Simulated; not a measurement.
## The substitutional impurity Ru_Al in AlH3 (R-3c) at charge +2

How does the lattice of AlH3 (R-3c) respond to Ru_Al at charge +2, and which states lie at the filling edge? The model is a cell of 64 host atoms with 1 Al taken out and 1 Ru put in.

Program: an electronic-structure code. Level of theory: plane-wave PAW DFT, PBEsol; relaxation and single points of a defect supercell at fixed charge in a uniform background. Results are calculated unless marked as measured.

## Step 1: Starting point

The cell holds 64 atoms: 15 Al, 48 H and 1 Ru. Its edges and angles: a = 9.317 Å, b = 9.317 Å, c = 9.317 Å, α = 55.6°, β = 55.6°, γ = 55.6°. It derives from AlH3 (space group R-3c). Nearest the centre at fractional (0.500, 0.500, 0.500): Ru58 at 0.00 Å, H56 at 1.72 Å, H23 at 1.72 Å, H28 at 1.72 Å, H43 at 1.72 Å, H13 at 1.72 Å, H38 at 1.72 Å, H27 at 3.09 Å. The cell carries charge +2.

Known beforehand: the electronic dielectric constant, (4.97, 4.97, 5.17), and the static one, (11.61, 11.61, 14.44), computed on the host (DFPT, PBEsol).

The cell's shortest repeat is 8.7 Å.

Spin is on, and the cell's moment is fixed at 3 μB.

## Step 2: Geometry, PBEsol

Each atom starts 0.08 Å or so off its site in a random direction: a symmetric start keeps its symmetry, and would miss off-centre moves and Jahn–Teller distortions. Forces are taken at the zone centre alone. The cell holds 2 electrons fewer than the neutral one, with a uniform background that keeps it neutral on the whole. The moment is locked at 3 μB to get this spin state; other moments, where tried, are runs of their own.

qp2_M3.relax/input.yaml

```yaml
crystal:
  lattice:
    - [4.34545329, 2.50884866, 7.8504545]
    - [-4.34545329, 2.50884866, 7.8504545]
    - [0.0, -5.01769722, 7.85045453]
  atoms:
    - { symbol: Al, position: [0.25, 0.25, 0.25] }
    - { symbol: Al, position: [0.0, 0.0, 0.0] }
    - { symbol: H, position: [0.20120597, 0.375, 0.04879403] }
    - { symbol: H, position: [0.375, 0.04879403, 0.20120597] }
    - { symbol: H, position: [0.45120597, 0.29879403, 0.125] }
    - { symbol: H, position: [0.125, 0.45120597, 0.29879403] }
    - { symbol: H, position: [0.29879403, 0.125, 0.45120597] }
    - { symbol: H, position: [0.04879403, 0.20120597, 0.375] }
    - { symbol: Al, position: [0.25, 0.25, 0.75] }
    - { symbol: Al, position: [0.0, 0.0, 0.5] }
    - { symbol: H, position: [0.20120597, 0.375, 0.54879403] }
    - { symbol: H, position: [0.375, 0.04879403, 0.70120597] }
    - { symbol: H, position: [0.45120597, 0.29879403, 0.625] }
    - { symbol: H, position: [0.125, 0.45120597, 0.79879403] }
    - { symbol: H, position: [0.29879403, 0.125, 0.95120597] }
    - { symbol: H, position: [0.04879403, 0.20120597, 0.875] }
    - { symbol: Al, position: [0.25, 0.75, 0.25] }
    - { symbol: Al, position: [0.0, 0.5, 0.0] }
    - { symbol: H, position: [0.20120597, 0.875, 0.04879403] }
    - { symbol: H, position: [0.375, 0.54879403, 0.20120597] }
    - { symbol: H, position: [0.45120597, 0.79879403, 0.125] }
    - { symbol: H, position: [0.125, 0.95120597, 0.29879403] }
    - { symbol: H, position: [0.29879403, 0.625, 0.45120597] }
    - { symbol: H, position: [0.04879403, 0.70120597, 0.375] }
    - { symbol: Al, position: [0.25, 0.75, 0.75] }
    - { symbol: Al, position: [0.0, 0.5, 0.5] }
    - { symbol: H, position: [0.20120597, 0.875, 0.54879403] }
    - { symbol: H, position: [0.375, 0.54879403, 0.70120597] }
    - { symbol: H, position: [0.45120597, 0.79879403, 0.625] }
    - { symbol: H, position: [0.125, 0.95120597, 0.79879403] }
    - { symbol: H, position: [0.29879403, 0.625, 0.95120597] }
    - { symbol: H, position: [0.04879403, 0.70120597, 0.875] }
    - { symbol: Al, position: [0.75, 0.25, 0.25] }
    - { symbol: Al, position: [0.5, 0.0, 0.0] }
    - { symbol: H, position: [0.70120597, 0.375, 0.04879403] }
    - { symbol: H, position: [0.875, 0.04879403, 0.20120597] }
    - { symbol: H, position: [0.95120597, 0.29879403, 0.125] }
    - { symbol: H, position: [0.625, 0.45120597, 0.29879403] }
    - { symbol: H, position: [0.79879403, 0.125, 0.45120597] }
    - { symbol: H, position: [0.54879403, 0.20120597, 0.375] }
    - { symbol: Al, position: [0.75, 0.25, 0.75] }
    - { symbol: Al, position: [0.5, 0.0, 0.5] }
    - { symbol: H, position: [0.70120597, 0.375, 0.54879403] }
    - { symbol: H, position: [0.875, 0.04879403, 0.70120597] }
    - { symbol: H, position: [0.95120597, 0.29879403, 0.625] }
    - { symbol: H, position: [0.625, 0.45120597, 0.79879403] }
    - { symbol: H, position: [0.79879403, 0.125, 0.95120597] }
    - { symbol: H, position: [0.54879403, 0.20120597, 0.875] }
    - { symbol: Al, position: [0.75, 0.75, 0.25] }
    - { symbol: Al, position: [0.5, 0.5, 0.0] }
    - { symbol: H, position: [0.70120597, 0.875, 0.04879403] }
    - { symbol: H, position: [0.875, 0.54879403, 0.20120597] }
    - { symbol: H, position: [0.95120597, 0.79879403, 0.125] }
    - { symbol: H, position: [0.625, 0.95120597, 0.29879403] }
    - { symbol: H, position: [0.79879403, 0.625, 0.45120597] }
    - { symbol: H, position: [0.54879403, 0.70120597, 0.375] }
    - { symbol: Al, position: [0.75, 0.75, 0.75] }
    - { symbol: Ru, position: [0.5, 0.5, 0.5], spin: 3.0 }
    - { symbol: H, position: [0.70120597, 0.875, 0.54879403] }
    - { symbol: H, position: [0.875, 0.54879403, 0.70120597] }
    - { symbol: H, position: [0.95120597, 0.79879403, 0.625] }
    - { symbol: H, position: [0.625, 0.95120597, 0.79879403] }
    - { symbol: H, position: [0.79879403, 0.625, 0.95120597] }
    - { symbol: H, position: [0.54879403, 0.70120597, 0.875] }
  host:
    repeats: [2, 2, 2]
    atoms:
      - { symbol: Al, position: [0.5, 0.5, 0.5] }
      - { symbol: Al, position: [0.0, 0.0, 0.0] }
      # ... 6 more atoms of the perfect host
total_charge: 2
basis:
  ecutwfc: 420
  xc_grid: 2
hamiltonian:
  xc: pbesol
kpoints:
  mp_grid: { grid: [1, 1, 1] }
magnetization:
  spin_polarized: true
  initial_magnetization: 3
  spin_locking: { lock_magnetization: hard }
scf:
  occupations: { method: fixed }
  max_iter: 100
output:
  forces: true
  charged_corrections:
    epsilon: [4.97, 4.97, 5.17]
    static_epsilon: [11.61, 11.61, 14.44]
    defect_position: [0.5, 0.5, 0.5]
relax:
  f_tol: 0.01
  max_steps: 80
  random_displacement: { amplitude: 0.08, seed: 7919 }
checkpoint:
  write: "../qp2_M3.relax.run"
  compress: false
  write_wavefunctions: true
  write_every: 100000
```

Run with:

```console
$ dft run input.yaml --threads 2 --pin off --max-ram 3768MiB --backend cpu --events-out ev --progress --plain --runs-dir out
```

Numbers of over 12 decimals in the logs are rounded to 6 here.

The program printed:

```text
[... repeated set-up lines and file paths are left out, and long positions are rounded to six places ...]
Engine: dft, aarch64-unknown-linux-gnu
Pseudopotentials: kind: paw
Pseudopotential: Al, paw, valence charge 3, recommended cutoff 420 eV (normal), Al.paw
Pseudopotential: H, paw, valence charge 1, recommended cutoff 420 eV (normal), H.paw
Pseudopotential: Ru, paw, valence charge 16, recommended cutoff 420 eV (normal), Ru.paw
Functional definition: PBEsol
  exchange = pbesol_x
  correlation = pbesol_c
Crystal: 64 atoms, lattice volume = 513.518 Å³
Basis set: ecut = 420 eV, 10017 PW (Γ), exchange–correlation on 128×128×128 points (8 copies of the dense FFT grid, shifted against one another)
Bands: 119, of which v1, the nominal top of the filled ones, is band 54 counted from 1 (53 counted from 0)
Symmetry: 1 space group operations
k-points: 1
Non-local potential: Al, projectors of the file, l = 0: 2, l = 1: 2, l = 2: 1
Non-local potential: H, projectors of the file, l = 0: 2, l = 1: 1
Non-local potential: Ru, projectors of the file, l = 0: 3, l = 1: 2, l = 2: 2, l = 3: 1
PAW form: soft (Blöchl's): semilocal exchange-correlation on the pseudo side does not see the compensation charge
PAW frozen core: Al, regenerated for the run's functional, and the local potential with it (the file was generated under x = pbe(κ = 0.804, μ = 0.219515), c = pbe(β = 0.066725))
PAW frozen core: Ru, regenerated for the run's functional, and the local potential with it (the file was generated under x = pbe(κ = 0.804, μ = 0.219515), c = pbe(β = 0.066725))
PAW one-centre angular grid: Al, 110 points (default); XC on 64 Gauss nodes
PAW one-centre angular grid: H, 110 points (default); XC on 64 Gauss nodes
PAW one-centre angular grid: Ru, 590 points (default); XC on 64 Gauss nodes
Initial density: superposition of atomic densities (chi_scale 0.1, normalization cell, long waves kept (reshape's long-wave potential 0.11 eV rms))
Starting moments: Σ|m| = 3 μB on 1 of 64 sites
Initial wavefunctions: pseudopotential atomic-orbital guess
Functional: x = pbesol(κ = 0.804, μ = 0.123457), c = pbesol(β = 0.046)
SCF iter   1: F=—  HF=-14449.804728 eV  |F-HF|=—  |Δ(HF+E_count)|=         —  Δρ=5.79e-2 (↑5.79e-2 ↓4.95e-2)  dr2=6.49e1  dr2_m=9.41e-1  M=3.000 μB ∫|m|=3.199 μB  β_m=0.30  ethr=3.10e-3  ⟨swp⟩=5.0  Hψ=761  notcnv=0  defer=120
preconditioner: auto → Resta (q_TF=auto, 2.101 Å⁻¹)  ε∞=2.9  [insulator: Δε(μ)=1.920 eV  Ē_g=11.709 eV  n_scr=70 (ndim 8)  ℏωp=16.3 eV  f_vac=0.000  ε∞_Penn≈2.9]
spin=Collinear: Resta preconditioning applied to the charge; magnetization (m = ρ↑ − ρ↓) channel mixes plain (no charge-response kernel on spin).
SCF iter   2: F=—  HF=-14440.836699 eV  |F-HF|=—  |Δ(HF+E_count)|=    8.97e0  Δρ=5.09e-2 (↑3.09e-2 ↓5.09e-2)  dr2=3.49e1  dr2_m=3.02e0  M=3.000 μB ∫|m|=3.374 μB  β_m=0.30  ethr=3.10e-3  ⟨swp⟩=3.5  Hψ=382  notcnv=0  defer=126
SCF iter   3: F=—  HF=-14439.370760 eV  |F-HF|=—  |Δ(HF+E_count)|=    1.47e0  Δρ=3.08e-2 (↑2.89e-2 ↓3.08e-2)  dr2=2.39e1  dr2_m=2.86e-1  M=3.000 μB ∫|m|=3.238 μB  β_m=0.15  ethr=3.10e-3  ⟨swp⟩=3.0  Hψ=373  notcnv=0  defer=122
SCF iter   4: F=—  HF=-14436.177060 eV  |F-HF|=—  |Δ(HF+E_count)|=    3.19e0  Δρ=1.91e-2 (↑1.41e-2 ↓1.91e-2)  dr2=4.78e0  dr2_m=4.56e-1  M=3.000 μB ∫|m|=3.256 μB  β_m=0.33  ethr=3.10e-3  ⟨swp⟩=3.0  Hψ=353  notcnv=0  defer=126
SCF iter   5: F=—  HF=-14435.426369 eV  |F-HF|=—  |Δ(HF+E_count)|=   7.51e-1  Δρ=2.03e-2 (↑2.79e-3 ↓2.03e-2)  dr2=6.44e0  dr2_m=4.76e-1  M=3.000 μB ∫|m|=3.261 μB  β_m=0.31  ethr=3.10e-3  ⟨swp⟩=2.5  Hψ=248  notcnv=0  defer=120
SCF iter   6: F=—  HF=-14435.337433 eV  |F-HF|=—  |Δ(HF+E_count)|=   8.89e-2  Δρ=7.46e-3 (↑2.19e-3 ↓7.46e-3)  dr2=7.76e-1  dr2_m=5.40e-2  M=3.000 μB ∫|m|=3.221 μB  β_m=0.46  ethr=3.10e-3  ⟨swp⟩=2.0  Hψ=189  notcnv=0  defer=119
SCF iter   7: F=—  HF=-14435.342387 eV  |F-HF|=—  |Δ(HF+E_count)|=   4.95e-3  Δρ=5.96e-3 (↑1.09e-3 ↓5.96e-3)  dr2=5.72e-1  dr2_m=3.65e-2  M=3.000 μB ∫|m|=3.218 μB  β_m=0.47  ethr=7.25e-4  ⟨swp⟩=1.0  Hψ=191  notcnv=0  defer=117
SCF iter   8: F=—  HF=-14435.326858 eV  |F-HF|=—  |Δ(HF+E_count)|=   1.55e-2  Δρ=2.23e-3 (↑3.57e-4 ↓2.23e-3)  dr2=5.62e-2  dr2_m=5.74e-3  M=3.000 μB ∫|m|=3.218 μB  β_m=0.74  ethr=5.34e-4  ⟨swp⟩=1.5  Hψ=123  notcnv=0  defer=119
SCF iter   9: F=—  HF=-14435.325740 eV  |F-HF|=—  |Δ(HF+E_count)|=   1.12e-3  Δρ=8.27e-4 (↑1.34e-4 ↓8.27e-4)  dr2=7.31e-3  dr2_m=8.85e-4  M=3.000 μB ∫|m|=3.220 μB  β_m=0.68  ethr=5.25e-5  ⟨swp⟩=2.0  Hψ=150  notcnv=0  defer=126
SCF iter  10: F=—  HF=-14435.325670 eV  |F-HF|=—  |Δ(HF+E_count)|=   6.94e-5  Δρ=6.19e-4 (↑6.02e-5 ↓6.19e-4)  dr2=4.86e-3  dr2_m=5.00e-4  M=3.000 μB ∫|m|=3.220 μB  β_m=0.80  ethr=6.83e-6  ⟨swp⟩=1.0  Hψ=122  notcnv=0  defer=120
SCF iter  11: F=—  HF=-14435.325600 eV  |F-HF|=—  |Δ(HF+E_count)|=   7.06e-5  Δρ=3.27e-4 (↑1.48e-5 ↓3.27e-4)  dr2=1.24e-3  dr2_m=1.27e-4  M=3.000 μB ∫|m|=3.221 μB  β_m=0.73  ethr=4.54e-6  ⟨swp⟩=1.0  Hψ=122  notcnv=0  defer=116
SCF iter  12: F=—  HF=-14435.325818 eV  |F-HF|=—  |Δ(HF+E_count)|=   2.18e-4  Δρ=1.96e-4 (↑6.88e-6 ↓1.96e-4)  dr2=4.49e-4  dr2_m=4.43e-5  M=3.000 μB ∫|m|=3.221 μB  β_m=0.87  ethr=1.16e-6  ⟨swp⟩=1.0  Hψ=238  notcnv=0  defer=116
SCF iter  13: F=—  HF=-14435.325796 eV  |F-HF|=—  |Δ(HF+E_count)|=   2.14e-5  Δρ=2.20e-5 (↑7.23e-6 ↓2.20e-5)  dr2=8.71e-6  dr2_m=4.00e-7  M=3.000 μB ∫|m|=3.222 μB  β_m=0.78  ethr=4.20e-7  ⟨swp⟩=1.5  Hψ=146  notcnv=0  defer=116
SCF iter  14: F=—  HF=-14435.325797 eV  |F-HF|=—  |Δ(HF+E_count)|=   9.04e-8  Δρ=1.38e-5 (↑3.11e-6 ↓1.38e-5)  dr2=2.65e-6  dr2_m=2.11e-7  M=3.000 μB ∫|m|=3.222 μB  β_m=0.73  ethr=2.34e-9  ⟨swp⟩=4.0  Hψ=525  notcnv=0
SCF iter  15: F=-14435.325796 eV  HF=-14435.325797 eV  |F-HF|=2.05e-7  |Δ(HF+E_count)|=   1.64e-8  Δρ=4.35e-6 (↑9.47e-7 ↓4.35e-6)  dr2=2.60e-7  dr2_m=2.09e-8  M=3.000 μB ∫|m|=3.222 μB  ethr=2.34e-9  ⟨swp⟩=3.0  Hψ=455  notcnv=0
SCF 1 converged in 15 iterations: F = -14435.325796 eV  dr2 = 2.60e-7
  greatest PAW one-centre occupation: 0.999 electrons in one spin orbital (limit 2), on the Ru atom at site 57 (counted from 0), in its partial waves of l = 0
relax step   1: F+E_penalty+E_count = -14435.32579631 eV  Δ(F+E_penalty+E_count) = +0.000e0 eV  max|allowed force component| = 1.651e0 eV/Å  Δτ_max = 0.0000 Å  (15 SCF iters, dr2 threshold 2.50e-6 eV, accepted)
[... the SCF cycles and remarks between the steps are left out from here to the last step ...]
relax step   2: F+E_penalty+E_count = -14436.75440028 eV  Δ(F+E_penalty+E_count) = -1.429e0 eV  max|allowed force component| = 8.923e-1 eV/Å  Δτ_max = 0.1943 Å  (7 SCF iters, dr2 threshold 1.00e-4 eV, accepted)
[...]
relax step  20: F+E_penalty+E_count = -14437.77615554 eV  Δ(F+E_penalty+E_count) = -3.666e-4 eV  max|allowed force component| = 1.477e-2 eV/Å  Δτ_max = 0.0223 Å  (6 SCF iters, accepted)
relax step  21: F+E_penalty+E_count = -14437.77640915 eV  Δ(F+E_penalty+E_count) = -2.536e-4 eV  max|allowed force component| = 8.557e-3 eV/Å  Δτ_max = 0.0097 Å  (6 SCF iters, accepted)
relax step  22: F+E_penalty+E_count = -14437.77661999 eV  Δ(F+E_penalty+E_count) = -2.108e-4 eV  max|allowed force component| = 1.286e-2 eV/Å  Δτ_max = 0.0272 Å  (6 SCF iters, accepted)
relax step  23: F+E_penalty+E_count = -14437.77676235 eV  Δ(F+E_penalty+E_count) = -1.424e-4 eV  max|allowed force component| = 4.919e-3 eV/Å  Δτ_max = 0.0324 Å  (6 SCF iters, accepted)
relax step  24: F+E_penalty+E_count = -14437.77685978 eV  Δ(F+E_penalty+E_count) = -9.743e-5 eV  max|allowed force component| = 4.484e-3 eV/Å  Δτ_max = 0.0275 Å  (6 SCF iters, accepted)
SCF iter   1: F=—  HF=-14437.776688 eV  |F-HF|=—  |Δ(HF+E_count)|=         —  Δρ=3.52e-4 (↑3.52e-4 ↓3.31e-4)  dr2=7.11e-4  dr2_m=2.69e-4  M=3.000 μB ∫|m|=3.034 μB  β_m=0.30  ethr=6.23e-6  ⟨swp⟩=5.0  Hψ=435  notcnv=0  defer=127
SCF iter   2: F=—  HF=-14437.776685 eV  |F-HF|=—  |Δ(HF+E_count)|=   2.91e-6  Δρ=2.51e-4 (↑2.51e-4 ↓2.39e-4)  dr2=3.58e-4  dr2_m=1.40e-4  M=3.000 μB ∫|m|=3.034 μB  β_m=0.65  ethr=6.64e-7  ⟨swp⟩=1.0  Hψ=254  notcnv=0  defer=121
SCF iter   3: F=—  HF=-14437.776706 eV  |F-HF|=—  |Δ(HF+E_count)|=   2.13e-5  Δρ=4.63e-5 (↑3.09e-5 ↓4.63e-5)  dr2=5.20e-5  dr2_m=7.07e-7  M=3.000 μB ∫|m|=3.034 μB  β_m=0.52  ethr=3.35e-7  ⟨swp⟩=2.0  Hψ=206  notcnv=0  defer=118
SCF iter   4: F=—  HF=-14437.776936 eV  |F-HF|=—  |Δ(HF+E_count)|=   2.30e-4  Δρ=1.20e-5 (↑1.20e-5 ↓1.18e-5)  dr2=2.58e-6  dr2_m=1.39e-7  M=3.000 μB ∫|m|=3.034 μB  β_m=0.60  ethr=4.86e-8  ⟨swp⟩=2.0  Hψ=171  notcnv=0  defer=118
iter 5 did not close the SCF: its close was put off for a magnetic moment that had not settled (scf_convergence_deferred on its scf_iter line)
SCF iter   5: F=-14437.776936 eV  HF=-14437.776936 eV  |F-HF|=2.94e-8  |Δ(HF+E_count)|=   1.68e-7  Δρ=3.12e-6 (↑3.12e-6 ↓2.69e-6)  dr2=8.03e-8  dr2_m=1.48e-8  M=3.000 μB ∫|m|=3.034 μB  β_m=0.71  ethr=9.35e-11  ⟨swp⟩=3.0  Hψ=580  notcnv=0
SCF iter   6: F=-14437.776936 eV  HF=-14437.776936 eV  |F-HF|=4.07e-9  |Δ(HF+E_count)|=   4.18e-8  Δρ=7.75e-7 (↑7.75e-7 ↓7.73e-7)  dr2=6.73e-9  dr2_m=1.10e-9  M=3.000 μB ∫|m|=3.034 μB  ethr=7.50e-11  ⟨swp⟩=2.0  Hψ=531  notcnv=0
SCF 25 converged in 6 iterations: F = -14437.776936 eV  dr2 = 6.73e-9
relax step  25: F+E_penalty+E_count = -14437.77693612 eV  Δ(F+E_penalty+E_count) = -7.634e-5 eV  max|allowed force component| = 4.466e-3 eV/Å  Δτ_max = 0.0201 Å  (6 SCF iters, accepted)
NSCF: frozen V_eff on 1 k-points
the band table was solved once a step of the walk had ended and its energy, with any forces and stress, was formed, with the checks that follow a solve (1610 applications of the Hamiltonian). They found nothing against the state; [...]
SCF converged after 6 iterations
Stability checked in part: among states of this total moment the steps that led to this state did not find it unstable. No probe was made; neither looks for a lower state of another moment (fixed_total_moment; see scf.lower_state_search)
Magnetization: 3.0000 μB (55.0000 up, 52.0000 down)
Absolute magnetization: 3.0363 μB (∫|ρ↑−ρ↓|, with the PAW one-centre terms)
Spin contamination: 0.0060 ħ² per cell (⟨S²⟩ above its minimum at these occupations)
Per-site moments (μB) at R_I (Å): [(0.000674014, 0.716378), (0.00166542, 0.702489), (0.00308304, 0.714940), [... 61 left out ...]
Free energy (F): -14437.776936 eV
Harris-Foulkes:  -14437.776936 eV  (|F-HF|=4.07e-9)
Internal energy: -14437.776936 eV  (E = F + TS)
E sigma→0 (E₀):  -14437.776936 eV
Fermi energy:    3.152672 (↑ 3.191546, ↓ 1.799093) eV
--- Per-component energies (eV) ---
  E_band       = -503.419038
  E_kinetic    = 1505.680656
  E_local      = -3994.341474  (includes V_loc(G=0)·N_el)
  E_nonlocal   = 553.444473
  E_hartree    = 1471.439365
  E_xc         = -1187.511272
  E_vxc        = -1207.606811  (∫ρ·V_xc dr)
  E_paw        = -10240.870748  (= ΣΔE_a)
  E_vpaw       = -303.415584  (= ΣTr[D̂ρ^β])
  E_aug_tail   = -0.059179  (compensation charges beyond the density's cutoff)
  E_ewald      = -2546.099139
  E_core_change = 0.540381  (= ΣΔE_core)
  E_smearing   = -0.000000  (= −TS)
  E_closure    = -0.000000  (closes the sum)
  E_deformation_potential = 21.978633  (in the stress; not in F)
  Σ components = -14437.776936   (vs F -14437.776936, Δ=0.00e0)
--- Forces (eV/Å), atoms counted from 1 ---
  atom   1  Al     0.00040092     0.00054290     0.00031169
  atom   2  Al    -0.00238880     0.00183842     0.00134191
  [... 10 atoms left out ...]
  atom  13  H      0.00174795    -0.00229470    -0.00318904
  [... 9 atoms left out ...]
  atom  23  H      0.00146507     0.00011666     0.00204421
  [... 3 atoms left out ...]
  atom  27  H     -0.00114504    -0.00019141     0.00102864
  atom  28  H      0.00081567    -0.00051613     0.00006764
  [... 9 atoms left out ...]
  atom  38  H     -0.00207505    -0.00258102     0.00030512
  [... 4 atoms left out ...]
  atom  43  H     -0.00325686     0.00366841    -0.00000224
  [... 4 atoms left out ...]
  atom  48  H      0.00000555     0.00121273     0.00042620
  [... 3 atoms left out ...]
  atom  52  H      0.00018652     0.00086130    -0.00030285
  [... 3 atoms left out ...]
  atom  56  H      0.00151688    -0.00274627    -0.00199057
  [... 1 atom left out ...]
  atom  58  Ru     0.00307549    -0.00336385     0.00023830
  [... 6 atoms left out ...]
  max |Σ_I F_I| component: 4.33e-5 eV/Å
--- Charged-cell corrections in eV (Makov–Payne, q = +2.000 e, ε = [11.610, 11.610, 14.440]) ---
  F (periodic)     = -14437.776936  (uncorrected; the corrections below are reported, never added to it)
  E_corr1          = +0.831933  (monopole, q²α_M/2ε̄L, of the cell on which ε is isotropic)
  F Makov-Payne    = -14436.945003  (F + E_corr1; no measured alignment; for a localised charge, not one spread in a band: unchecked)
  no potential alignment in this run, which stands beside a crystal: run the host's input off dft write-host-input, and read the two finished runs by dft place-levels (neither reads a slab, a wire or a sheet, whose cell leaves a vacuum)
--- Band table (eV) ---
  k-point 0 ↑: bands = ["-70.4795", "-40.6462", "-40.5504", "-40.4781", [... 111 left out ...] "13.3537", "13.4693", "13.5440", "13.6960"]
  k-point 0 ↓: bands = ["-69.4555", "-39.6187", "-39.4750", "-39.3792", [... 111 left out ...] "13.4617", "13.5413", "13.6292", "13.7836"]
--- Relaxed structure (25 steps of the walk, 24 accepted, 0 SCFs on fresh bases) ---
  F+E_penalty+E_count = -14437.77693612 eV   max|allowed force component| = 4.466e-3 eV/Å
  atoms:
    - { symbol: Al, position: [0.256755, 0.248278, 0.246838] }
    - { symbol: Al, position: [0.015380, -0.011189, -0.002064] }
    [... 10 atoms left out ...]
    - { symbol: H, position: [0.448601, 0.381624, 0.505425] }
    [... 9 atoms left out ...]
    - { symbol: H, position: [0.238039, 0.628878, 0.478986] }
    [... 3 atoms left out ...]
    - { symbol: H, position: [0.224270, 0.848742, 0.537746] }
    - { symbol: H, position: [0.379426, 0.528394, 0.734806] }
    [... 9 atoms left out ...]
    - { symbol: H, position: [0.630642, 0.460448, 0.382228] }
    [... 4 atoms left out ...]
    - { symbol: H, position: [0.535928, 0.360380, 0.643536] }
    [... 4 atoms left out ...]
    - { symbol: H, position: [0.557750, 0.195634, 0.884945] }
    [... 3 atoms left out ...]
    - { symbol: H, position: [0.891561, 0.542741, 0.204092] }
    [... 3 atoms left out ...]
    - { symbol: H, position: [0.546083, 0.709792, 0.369360] }
    [... 1 atom left out ...]
    - { symbol: Ru, position: [0.430328, 0.559590, 0.516577] }
    [... 6 atoms left out ...]
```

It took 2.3 min on 2 threads of Arm Neoverse V2, shared host; peak memory 0.75 GiB; 4.4 min of CPU time.

(Continued in part 2 of 2.)

[Logs are printed without paths, hosts, clocks, repeated set-up lines and the standing remarks that a program may print on its own settings, such as how far it seeks lower states.]

[Hosts, paths, dates, database ids (printed as entryN), source tags and the programs' standing remarks are cut or masked in the printed files.]

[A defect's name tells the site on which it was built; relaxed atoms can leave that site.]

[For some hosts the program warned that the k-mesh of the response run may be too coarse for force constants and the static dielectric constant; such warnings are not shown here.]
